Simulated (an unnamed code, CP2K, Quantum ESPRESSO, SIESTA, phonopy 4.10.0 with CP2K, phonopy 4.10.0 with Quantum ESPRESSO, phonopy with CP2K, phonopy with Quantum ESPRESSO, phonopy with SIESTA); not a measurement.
**SiS2 (I-42d): modes at Γ in several programs**

Aim: the zone-centre modes of SiS2 (I-42d) from the forces on displaced atoms, in more than one program.

Main program and level: unnamed code; DFT LDA, scalar-relativistic, plane waves, PAW (first level).

This is a report of a sequence of runs, with most program output left out.

## Step 1: The starting structure

It takes space group I-42d (No. 122, tetragonal). Conventional cell: a = 5.420 Å, b = 5.420 Å, c = 8.718 Å, α = 90.00°, β = 90.00°, γ = 90.00°. Nearest to Si lie 4 S at 2.13 Å. Nearest to S lie 2 Si at 2.13 Å. Farther neighbours and most contacts between anions are not listed.

## Step 2: A first look

A cheap run with smearing and empty bands tells whether the crystal has a gap, which sets the smearing width and the k meshes later on.

Contents of input.yaml:

```yaml
crystal:
  lattice:
    - [-2.71, 2.71, 4.359]
    - [2.71, -2.71, 4.359]
    - [2.71, 2.71, -4.359]
  atoms:
    - { symbol: Si, position: [0.0, 0.0, 0.0] }
    - { symbol: Si, position: [0.75, 0.25, 0.5] }
    - { symbol: S, position: [0.375, 0.3522, 0.4772] }
    - { symbol: S, position: [0.6478, 0.125, 0.0228] }
    - { symbol: S, position: [0.875, 0.8978, 0.5228] }
    - { symbol: S, position: [0.1022, 0.625, 0.9772] }
kpoints:
  mp_grid: { grid: [6, 6, 6] }
hamiltonian:
  xc: lda
scf:
  occupations: { method: gaussian, width: 0.1 }
output:
  forces: true
  stress: true
  eigenvalues: true
```

Launch:

```console
dft run input.yaml --threads 4 --pin off --max-ram 9216MiB --backend cpu --events-out ev --progress --plain --runs-dir out
```

It took 3.1 s on 4 threads of Intel Xeon Platinum 8375C at 2.90GHz (Ice Lake), shared host; peak memory 0.48 GiB.

Numbers from this step:

- pressure: -0.6756 GPa
- gap on the k-mesh: 2.765 eV
- volume per atom: 21.34 Å³

A gap of 2.8 eV opens on this mesh, so the crystal is taken as an insulator; the start stands at -0.68 GPa.

## Step 3: Relaxing the cell and atoms

Harmonic phonons need atoms free of forces, and the cell at zero pressure is wanted, so the reference level first brings cell and atoms to rest.

Changes to input.yaml since step 2:

```diff
@@ -17,3 +17,3 @@
 scf:
-  occupations: { method: gaussian, width: 0.1 }
+  occupations: { method: gaussian, width: 0.02 }
 output:
@@ -22 +22,10 @@
   eigenvalues: true
+  write_density: true
+  write_potential: true
+  elf: true
+  volumetric_format: npy
+relax:
+  adjacent_minimum: "off"
+  f_tol: 0.005
+  max_steps: 80
+  cell: { stress_tol: 0.05 }
```

It took 8 s on 4 threads; peak memory 0.53 GiB; 30 s of CPU time.

Step by step:

```tsv
step	energy less that of the first step (eV)	largest force component (eV/Å)	pressure (GPa)	volume (Å³)
1	0.0000	0.0541	-0.68	128.05
2	-0.0112	0.0336	0.15	123.23
3	-0.0123	0.0033	-0.04	124.43
4*	-0.0119	0.0033	-0.04	124.43
```

Relaxation steps marked * repeat the geometry before them on a plane-wave basis chosen anew for their cell, so energy and pressure can jump there.

Forces are held to the 8 operations that the run works with; a distortion that breaks them can't arise in this run.

```tsv
conventional cell, symmetrised	before	after	change
a (Å)	5.420	5.373	-0.9 %
b (Å)	5.420	5.373	-0.9 %
c (Å)	8.718	8.620	-1.1 %
volume (Å³/atom)	21.34	20.74	-2.8 %
```

The atoms that moved most (Å, as changes of fractional coordinates times the final cell):

```tsv
atom	dx	dy	dz	length
S4	0.000	-0.031	0.000	0.031
S6	0.000	0.031	0.000	0.031
S3	0.031	0.000	0.000	0.031
S5	-0.031	0.000	0.000	0.031
```

Final coordinates:

```cif
data_structure
_symmetry_space_group_name_H-M 'P 1'
_symmetry_Int_Tables_number 1
_cell_length_a 5.7455
_cell_length_b 5.7455
_cell_length_c 5.7455
_cell_angle_alpha 124.247
_cell_angle_beta 124.247
_cell_angle_gamma 82.790
_cell_volume 124.43
loop_
_atom_site_label
_atom_site_type_symbol
_atom_site_fract_x
_atom_site_fract_y
_atom_site_fract_z
_atom_site_occupancy
Si1 Si 0.00000 0.00000 0.00000 1
Si2 Si 0.75000 0.25000 0.50000 1
S3 S 0.37500 0.35798 0.48298 1
S4 S 0.64202 0.12500 0.01702 1
S5 S 0.87500 0.89202 0.51702 1
S6 S 0.10798 0.62500 0.98298 1
```

Numbers from this step:

```
pressure          : -0.04320 GPa
gap on the k-mesh : 2.622 eV
volume per atom   : 20.74 Å³
```

## Step 4: Tight relaxation

Linear response wants forces and stress near zero, so the relaxation is tightened. Mesh or smearing change with it, which can move the cell a little.

Contents of input.yaml:

```yaml
crystal:
  lattice:
    - [-2.68645226, 2.68645226, 4.3101376306]
    - [2.68645226, -2.68645226, 4.3101376306]
    - [2.68645226, 2.68645226, -4.3101376306]
  atoms:
    - { symbol: Si, position: [0.0, 0.0, 0.0] }
    - { symbol: Si, position: [0.75, 0.25, 0.5] }
    - { symbol: S, position: [0.375, 0.3579822946, 0.4829822946] }
    - { symbol: S, position: [0.6420177054, 0.125, 0.0170177054] }
    - { symbol: S, position: [0.875, 0.8920177054, 0.5170177054] }
    - { symbol: S, position: [0.1079822946, 0.625, 0.9829822946] }
kpoints:
  mp_grid: { grid: [6, 6, 6] }
hamiltonian:
  xc: lda
scf:
  occupations: { method: fixed }
output:
  forces: true
  stress: true
  eigenvalues: true
relax:
  adjacent_minimum: "off"
  f_tol: 0.001
  max_steps: 60
  cell: { stress_tol: 0.01 }
```

Elapsed: 7.1 s, on 4 threads; peak memory 0.53 GiB; 26 s of CPU time.

Little changed from the start: no atom moved by 0.005 Å and no cell edge by 0.1 %.

Worked out from the results:

```yaml
pressure: -0.002818 GPa
gap_on_the_k_mesh: 2.619 eV
volume_per_atom: 20.72 Å³
```

The pressure is down to 0.003 GPa, small enough for phonons.

## Step 5: Linear response in the unnamed code

Linear response needs no supercell and no finite shift, so it serves as the reference. The response to a field is asked too, for the Born charges and infrared strengths.

Contents of input.yaml:

```yaml
crystal:
  lattice:
    - [-2.6856693278, 2.6856693278, 4.3090629609]
    - [2.6856693278, -2.6856693278, 4.3090629609]
    - [2.6856693278, 2.6856693278, -4.3090629609]
  atoms:
    - { symbol: Si, position: [0.0, 0.0, 0.0] }
    - { symbol: Si, position: [0.75, 0.25, 0.5] }
    - { symbol: S, position: [0.375, 0.3580882242, 0.4830882242] }
    - { symbol: S, position: [0.6419117758, 0.125, 0.0169117758] }
    - { symbol: S, position: [0.875, 0.8919117758, 0.5169117758] }
    - { symbol: S, position: [0.1080882242, 0.625, 0.9830882242] }
kpoints:
  mp_grid: { grid: [6, 6, 6] }
hamiltonian:
  xc: lda
scf:
  occupations: { method: fixed }
output:
  eigenvalues: true
phonons:
  method: dfpt
  dielectric: true
  rigid_motions: translations
```

It took 65 s on 4 threads; peak memory 1.6 GiB; 4.1 min of CPU time.

Numbers from this step:

```
sum-rule residual before enforcement             : 5.33e-5 eV/Å²
miss of the charge sum rule                      : 0.002329 e
estimated error of the dielectric tensor         : 0.01581
estimated error of the Born charges              : 0.01042 e
highest optical zone-centre mode (no LO-TO term) : 547.7 cm⁻¹
lowest optical zone-centre mode                  : 118.8 cm⁻¹
mean high-frequency dielectric constant          : 5.794
largest Born charge in size (third of the trace) : 2.972 e
mean static dielectric constant                  : 8.222
highest mode moved by the LO-TO term             : 576.2 cm⁻¹
```

No LO-TO term; unit eigenvectors of the mass-weighted matrix. Modes at Γ, with each element's share of the kinetic energy:

```tsv
mode	frequency (cm⁻¹)	Si %	S %
1	0.0	30	70
2	0.0	30	70
3	0.0	30	70
4	118.8	5	95
5	118.8	5	95
6	168.9	0	100
7	200.2	26	74
8	227.3	42	58
9	227.3	42	58
10	274.9	36	64
11	320.1	0	100
12	401.9	0	100
13	459.1	43	57
14	486.2	64	36
15	495.2	56	44
16	495.2	56	44
17	547.7	67	33
18	547.7	67	33
```

Displacements in mode 5 (118.8 cm⁻¹), the largest set to 1:
```
Si1  0.39  0.03  0.00
Si2  0.13 -0.37  0.00
S3   0.51  0.48 -0.66
S4  -0.73 -0.33 -1.00
S5   0.51  0.48  0.66
S6  -0.73 -0.33  1.00
```

Displacements in mode 10 (274.9 cm⁻¹), the largest set to 1:
```
Si1  0.00  0.00  1.00
Si2  0.00  0.00 -1.00
S3   0.88  0.00  0.00
S4   0.00  0.88  0.00
S5  -0.88  0.00  0.00
S6   0.00 -0.88  0.00
```

Transverse modes. Lines of the infrared spectrum (strongest = 100):

```tsv
position (cm⁻¹)	label	IR intensity ((D/Å)²/amu), degenerate modes summed, relative
119	E	1.8
169	A2	0.0
200	B2	8.7
227	E	1.9
275	B1	0.0
320	A1	0.0
402	A2	0.0
459	B2	51
486	B1	0.0
495	E	100
548	E	18
```

The lowest optical mode at Γ lies at 119 cm⁻¹.

## Step 6: Relaxing the atoms, Quantum ESPRESSO LDA

The cell is kept, and the atoms are brought to rest at this level, so that the force constants belong to its own geometry. Plane waves with PseudoDojo NC potentials: the basis doesn't move with the atoms and converges with the cutoff.

This step: DFT LDA, scalar-relativistic, plane waves, PseudoDojo norm-conserving pseudopotentials (Quantum ESPRESSO 7.5).

Contents of relax.py:

```python
import os
import numpy as np
from ase.io import read, write
from ase.calculators.espresso import Espresso, EspressoProfile
from ase.constraints import FixSymmetry
from ase.optimize import BFGS

def calculator(label):
    return Espresso(profile=EspressoProfile(command='mpirun -n 4 pw.x -nk 4', pseudo_dir=os.path.abspath('pseudo')), directory=label,
                    pseudopotentials={'Si': 'Si.upf', 'S': 'S.upf'}, kpts=(6, 6, 6),
                    input_data=dict(ecutwfc=42.0, ecutrho=168.0, occupations='smearing', smearing='gaussian', degauss=0.002, conv_thr=1e-10,
                                    mixing_beta=0.7, electron_maxstep=200, tprnfor=True, tstress=False))

atoms = read('POSCAR')
atoms.set_constraint(FixSymmetry(atoms, symprec=1e-3))
atoms.calc = calculator('relax')
opt = BFGS(atoms, trajectory='relax.traj')
if not opt.run(fmax=0.002, steps=80):
    raise RuntimeError('relaxation not converged')
print('cell', atoms.cell.cellpar().round(4), 'volume per atom', round(atoms.get_volume() / len(atoms), 4))
```

Contents of POSCAR:

```
Si S 
 1.0000000000000000
    -2.6856693278212829    2.6856693278212829    4.3090629608619215
     2.6856693278212829   -2.6856693278212829    4.3090629608619215
     2.6856693278212829    2.6856693278212829   -4.3090629608619215
 Si  S  
   2   4
Direct
  0.0000000000000000 -0.0000000000000000  0.0000000000000000
  0.7500000000000001  0.2500000000000001  0.5000000000000001
  0.3750000000000000  0.3580882242091274  0.4830882242091274
  0.6419117757908727  0.1249999999999999  0.0169117757908725
  0.8749999999999999  0.8919117757908723  0.5169117757908724
  0.1080882242091273  0.6249999999999999  0.9830882242091274
```

Launch:

```console
python relax.py
```

Hardly anything moved in the relaxation; the energy changed by under 0.2 meV an atom.

The free energy falls by 0.0 meV an atom, and the optimiser's largest gradient ends at 3.1e-5 eV/Å.

## Step 7: Forces on displaced atoms, Quantum ESPRESSO LDA

At the zone centre all cells move alike, so single atoms of the unit cell are moved, by 0.01 Å along the few directions that symmetry leaves unlike.

Contents of forces.py:

```python
import os
import numpy as np
from ase.io import read, write
from ase.calculators.espresso import Espresso, EspressoProfile
from glob import glob

def calculator(label):
    return Espresso(profile=EspressoProfile(command='mpirun -n 4 pw.x -nk 4', pseudo_dir=os.path.abspath('pseudo')), directory=label,
                    pseudopotentials={'Si': 'Si.upf', 'S': 'S.upf'}, kpts=(6, 6, 6),
                    input_data=dict(ecutwfc=42.0, ecutrho=168.0, occupations='smearing', smearing='gaussian', degauss=0.002, conv_thr=1e-10,
                                    mixing_beta=0.7, electron_maxstep=200, tprnfor=True, tstress=False))

forces = []
for name in sorted(glob('POSCAR-*')):
    atoms = read(name, format='vasp')
    atoms.calc = calculator(name.replace('POSCAR', 'disp'))
    forces.append(atoms.get_forces())
    print(name, 'energy', round(atoms.get_potential_energy(), 6), 'eV  largest force', round(float(abs(forces[-1]).max()), 5), 'eV/A', flush=True)
np.save('forces.npy', np.array(forces))
```

Contents of POSCAR:

```
Si S 
 1.0000000000000000
    -2.6856692999999998    2.6856692999999998    4.3090630000000001
     2.6856692999999998   -2.6856693000000003    4.3090630000000001
     2.6856692999999998    2.6856693000000003   -4.3090630000000001
 Si  S  
   2   4
Direct
  0.0000000000000000 -0.0000000000000000  0.0000000000000000
  0.7499999999999999  0.2500000000000001  0.5000000000000000
  0.3749999999999999  0.3576378000000002  0.4826378000000001
  0.6423622000000000  0.1250000000000000  0.0173622000000000
  0.8749999999999998  0.8923622000000001  0.5173622000000000
  0.1076378000000001  0.6250000000000001  0.9826378000000001
```

Contents of displace.py:

```python
import phonopy
from phonopy.interface.calculator import read_crystal_structure, write_supercells_with_displacements

cell, info = read_crystal_structure('POSCAR', interface_mode='vasp')
ph = phonopy.Phonopy(cell, supercell_matrix=[1, 1, 1], primitive_matrix='P')
ph.generate_displacements(distance=0.01)
write_supercells_with_displacements('vasp', ph.supercell, ph.supercells_with_displacements)
ph.save('phonopy_disp.yaml')
print(len(ph.supercells_with_displacements), 'displaced supercells of', len(ph.supercell), 'atoms')
```

Launch:

```console
python displace.py
python forces.py
```

The largest force components lie between 0.062 and 0.11 eV/Å.

## Step 8: Force constants by phonopy, Quantum ESPRESSO LDA

Forces over shifts give the constants, symmetry fills in the rest, and the drift of the forces is removed so that the acoustic modes vanish at Γ.

Contents of phonons.py:

```python
import numpy as np
import phonopy

ph = phonopy.load('phonopy_disp.yaml', produce_fc=False, is_nac=False)
f = np.load('forces.npy')
ph.forces = f - f.mean(axis=1, keepdims=True)
ph.produce_force_constants()
ph.symmetrize_force_constants()
ph.run_qpoints([[0, 0, 0]])
print('THz', np.round(ph.qpoints.frequencies[0], 3))
ph.set_irreps([0, 0, 0], degeneracy_tolerance=0.05)
ph.show_irreps()
```

Launch:

```console
python phonons.py
```

Numbers from this step:

| Item | Value |
| --- | --- |
| highest optical zone-centre mode (no LO-TO term) | 546.9 cm⁻¹ |
| lowest optical zone-centre mode | 119.1 cm⁻¹ |

No LO-TO term; unit eigenvectors of the mass-weighted matrix. Modes at Γ, with each element's share of the kinetic energy:

```tsv
mode	frequency (cm⁻¹)	Si %	S %
1	0.0	30	70
2	0.0	30	70
3	0.0	30	70
4	119.1	5	95
5	119.1	5	95
6	169.4	0	100
7	200.9	26	74
8	228.2	42	58
9	228.2	42	58
10	275.8	36	64
11	319.2	0	100
12	401.4	0	100
13	459.2	43	57
14	485.7	64	36
15	495.4	56	44
16	495.4	56	44
17	546.9	67	33
18	546.9	67	33
```

The highest optical mode goes from 547.7 cm⁻¹ in the first level to 546.9 cm⁻¹ in the same cell.

## Step 9: The two compared: unnamed-code LDA and Quantum ESPRESSO LDA PseudoDojo 42

Modes are matched by rank at each shared wavevector, so modes of unlike symmetry can be paired where their order differs.

Worked out from the results:

```yaml
root_mean_square_difference: 0.62 cm⁻¹
largest_difference: 0.9 cm⁻¹
```

The 12 of 15 modes that differ most. Frequencies side by side:

```tsv
q (reciprocal lattice)	mode	unnamed-code LDA (cm⁻¹)	Quantum ESPRESSO LDA PseudoDojo 42 (cm⁻¹)
0 0 0	4	118.8	119.1
0 0 0	5	118.8	119.1
0 0 0	6	168.9	169.4
0 0 0	7	200.2	200.9
0 0 0	8	227.3	228.2
0 0 0	9	227.3	228.2
0 0 0	10	274.9	275.8
0 0 0	11	320.1	319.2
0 0 0	12	401.9	401.4
0 0 0	14	486.2	485.7
0 0 0	17	547.7	546.9
0 0 0	18	547.7	546.9
```

The largest difference on the solved modes is 0.90 cm⁻¹, 0.16 % of the first level's highest frequency.

## Step 10: Atoms to rest in the given cell, CP2K LDA DZVP-MOLOPT-SR-GTH

The cell is kept, and the atoms are brought to rest at this level, so that the force constants belong to its own geometry. Gaussian orbitals (DZVP-MOLOPT-SR-GTH) carry the states and a plane-wave grid the density; both limit the forces.

This step: DFT LDA, Gaussian and plane waves, DZVP-MOLOPT-SR-GTH basis, GTH pseudopotentials (CP2K 2026.2).

Contents of relax.py:

```python
import os
import numpy as np
from ase.io import read, write
from ase.units import Rydberg
from ase.calculators.cp2k import CP2K
from ase.constraints import FixSymmetry
from ase.optimize import BFGS

INP = '''&FORCE_EVAL
 &DFT
  &XC
   &XC_FUNCTIONAL PADE
   &END
  &END
  &MGRID
   REL_CUTOFF 60
  &END
  &QS
   EPS_DEFAULT 1E-12
  &END
  &KPOINTS
   SCHEME MONKHORST-PACK 6 6 6
   GAMMA_CENTERED T
  &END
  &SCF
   EPS_SCF 2E-8
   SCF_GUESS ATOMIC
   ADDED_MOS 12
   &DIAGONALIZATION
   &END
   &MIXING
    METHOD BROYDEN_MIXING
    ALPHA 0.2
    NBUFFER 10
   &END
   &SMEAR
    METHOD FERMI_DIRAC
    ELECTRONIC_TEMPERATURE 300
   &END
  &END
 &END
&END'''

def calculator(label):
    return CP2K(command='mpirun -n 4 cp2k.psmp -s', label=label, xc=None, basis_set='DZVP-MOLOPT-SR-GTH', basis_set_file='BASIS_MOLOPT',
                potential_file='GTH_POTENTIALS', pseudo_potential='GTH-PADE', cutoff=800 * Rydberg, max_scf=200,
                stress_tensor=False, print_level='MEDIUM', inp=INP)

atoms = read('POSCAR')
atoms.set_constraint(FixSymmetry(atoms, symprec=1e-3))
atoms.calc = calculator('relax')
opt = BFGS(atoms, trajectory='relax.traj')
if not opt.run(fmax=0.002, steps=80):
    raise RuntimeError('relaxation not converged')
print('cell', atoms.cell.cellpar().round(4), 'volume per atom', round(atoms.get_volume() / len(atoms), 4))
```

Contents of POSCAR:

```
Si S 
 1.0000000000000000
    -2.6856693278212829    2.6856693278212829    4.3090629608619215
     2.6856693278212829   -2.6856693278212829    4.3090629608619215
     2.6856693278212829    2.6856693278212829   -4.3090629608619215
 Si  S  
   2   4
Direct
  0.0000000000000000 -0.0000000000000000  0.0000000000000000
  0.7500000000000001  0.2500000000000001  0.5000000000000001
  0.3750000000000000  0.3580882242091274  0.4830882242091274
  0.6419117757908727  0.1249999999999999  0.0169117757908725
  0.8749999999999999  0.8919117757908723  0.5169117757908724
  0.1080882242091273  0.6249999999999999  0.9830882242091274
```

Launch:

```console
python relax.py
```

No atom moved by 0.005 Å in the relaxation.

The free energy falls by 0.1 meV an atom, and the optimiser's largest gradient ends at 1.1e-4 eV/Å.

## Step 11: Displaced cells, CP2K LDA DZVP-MOLOPT-SR-GTH

Contents of forces.py:

```python
import os
import numpy as np
from ase.io import read, write
from ase.units import Rydberg
from ase.calculators.cp2k import CP2K
from glob import glob

INP = '''&FORCE_EVAL
 &DFT
  &XC
   &XC_FUNCTIONAL PADE
   &END
  &END
  &MGRID
   REL_CUTOFF 60
  &END
  &QS
   EPS_DEFAULT 1E-12
  &END
  &KPOINTS
   SCHEME MONKHORST-PACK 6 6 6
   GAMMA_CENTERED T
  &END
  &SCF
   EPS_SCF 2E-8
   SCF_GUESS ATOMIC
   ADDED_MOS 12
   &DIAGONALIZATION
   &END
   &MIXING
    METHOD BROYDEN_MIXING
    ALPHA 0.2
    NBUFFER 10
   &END
   &SMEAR
    METHOD FERMI_DIRAC
    ELECTRONIC_TEMPERATURE 300
   &END
  &END
 &END
&END'''

def calculator(label):
    return CP2K(command='mpirun -n 4 cp2k.psmp -s', label=label, xc=None, basis_set='DZVP-MOLOPT-SR-GTH', basis_set_file='BASIS_MOLOPT',
                potential_file='GTH_POTENTIALS', pseudo_potential='GTH-PADE', cutoff=800 * Rydberg, max_scf=200,
                stress_tensor=False, print_level='MEDIUM', inp=INP)

forces = []
for name in sorted(glob('POSCAR-*')):
    atoms = read(name, format='vasp')
    atoms.calc = calculator(name.replace('POSCAR', 'disp'))
    forces.append(atoms.get_forces())
    print(name, 'energy', round(atoms.get_potential_energy(), 6), 'eV  largest force', round(float(abs(forces[-1]).max()), 5), 'eV/A', flush=True)
    atoms.calc.close()
np.save('forces.npy', np.array(forces))
```

Contents of POSCAR:

```
Si S 
 1.0000000000000000
    -2.6856692999999998    2.6856692999999998    4.3090630000000001
     2.6856692999999998   -2.6856693000000003    4.3090630000000001
     2.6856692999999998    2.6856693000000003   -4.3090630000000001
 Si  S  
   2   4
Direct
  0.0000000000000000 -0.0000000000000000  0.0000000000000000
  0.7499999999999999  0.2500000000000001  0.5000000000000000
  0.3749999999999999  0.3572312000000001  0.4822312000000001
  0.6427688000000001  0.1250000000000000  0.0177688000000000
  0.8749999999999999  0.8927688000000001  0.5177688000000000
  0.1072311999999998  0.6250000000000000  0.9822312000000000
```

displace.py is that of step 7.

Launch:

```console
python displace.py
python forces.py
```

Worked out from the results:

```
net force left over, by displaced cell : 0, 0, 0, 0, 0, 0 eV/Å
```

The largest force components lie between 0.064 and 0.11 eV/Å.

## Step 12: Force constants by phonopy, CP2K LDA DZVP-MOLOPT-SR-GTH

phonons.py is that of step 8.

Launch:

```console
python phonons.py
```

Numbers from this step:

* highest optical zone-centre mode (no LO-TO term): 553.0 cm⁻¹
* lowest optical zone-centre mode: 123.6 cm⁻¹

No LO-TO term; unit eigenvectors of the mass-weighted matrix. Modes at Γ, with each element's share of the kinetic energy:

```tsv
mode	frequency (cm⁻¹)	Si %	S %
1	0.0	30	70
2	0.0	30	70
3	0.0	30	70
4	123.6	5	95
5	123.6	5	95
6	175.8	0	100
7	205.6	26	74
8	235.2	42	58
9	235.2	42	58
10	284.4	36	64
11	322.7	0	100
12	404.7	0	100
13	464.2	43	57
14	491.4	64	36
15	500.3	56	44
16	500.3	56	44
17	553.0	67	33
18	553.0	67	33
```

The highest optical mode goes from 548 cm⁻¹ in the first level to 553 cm⁻¹ in the same cell.

(Continued in part 2 of 2.)

[Host names and launcher messages were left out of these logs when they were recorded.]

[Logs are printed without paths, hosts, clocks, repeated set-up lines and the standing remarks that a program may print on its own settings, such as how far it seeks lower states.]

[Hosts, paths, dates, database ids (printed as entryN), source tags and the programs' standing remarks are cut or masked in the printed files.]
